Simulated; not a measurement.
Two G0W0 runs on CaSnO3 (R-3).

```yaml
crystal:
  lattice:
    - [2.74352, 1.58397, 5.09550]
    - [-2.74352, 1.58397, 5.09550]
    - [0.00000, -3.16794, 5.09550]
  atoms:
    - { symbol: Ca, position: [0.63300, 0.63300, 0.63300] }
    - { symbol: Ca, position: [0.36700, 0.36700, 0.36700] }
    - { symbol: Sn, position: [0.84470, 0.84470, 0.84470] }
    - { symbol: Sn, position: [0.15530, 0.15530, 0.15530] }
    - { symbol: O, position: [0.80000, 0.04000, 0.44700] }
    - { symbol: O, position: [0.04000, 0.44700, 0.80000] }
    - { symbol: O, position: [0.44700, 0.80000, 0.04000] }
    - { symbol: O, position: [0.20000, 0.96000, 0.55300] }
    - { symbol: O, position: [0.96000, 0.55300, 0.20000] }
    - { symbol: O, position: [0.55300, 0.20000, 0.96000] }
```

The cell and positions come from the Crystallography Open Database and are kept as given unless a step says otherwise.

The first (start LDA, 4×4×4 mesh, 853 empty bands, screening to 200 eV, hard PAW files; 1 × NVIDIA H100 80GB HBM3 (shared by 3 runs) with 3 threads of AMD EPYC 7R13 (Zen 3), shared host) gave, on its mesh: starting gap 3.27 eV, G0W0 gap 5.24 eV, RPA ε∞ (mean) 3.65, 2.1 min.

The second gave: starting gap 3.27 eV, G0W0 gap 5.31 eV, RPA ε∞ (mean) 3.65, 5 min.

Q: What was changed in the input? Choose among start, files, mesh, bands and cutoff, frequency model or another key.

Changed: empty bands from 853 to 1567 and screening cutoff (eV) from 200 to 300. The starting gap stayed, which rules out the functional and points to the GW step. Other changes could give like numbers; this is the one that was made.

Limits: not at the basis limit; no spin-orbit coupling.

[Paths, hosts, dates, memory and timing lines, banners, echoed tables and standing remarks are left out of the program output.]

[Logs are printed without paths, hosts, clocks, repeated set-up lines and the standing remarks that a program may print on its own settings, such as how far it seeks lower states.]

[Runs of the session that timed out or met a known fault of the program may be left out.]

[Cells called generated may have been cut or substituted from an entry of the Crystallography Open Database or the Materials Project.]

[Hosts, paths, dates, database ids (printed as entryN), source tags and the programs' standing remarks are cut or masked in the printed files.]
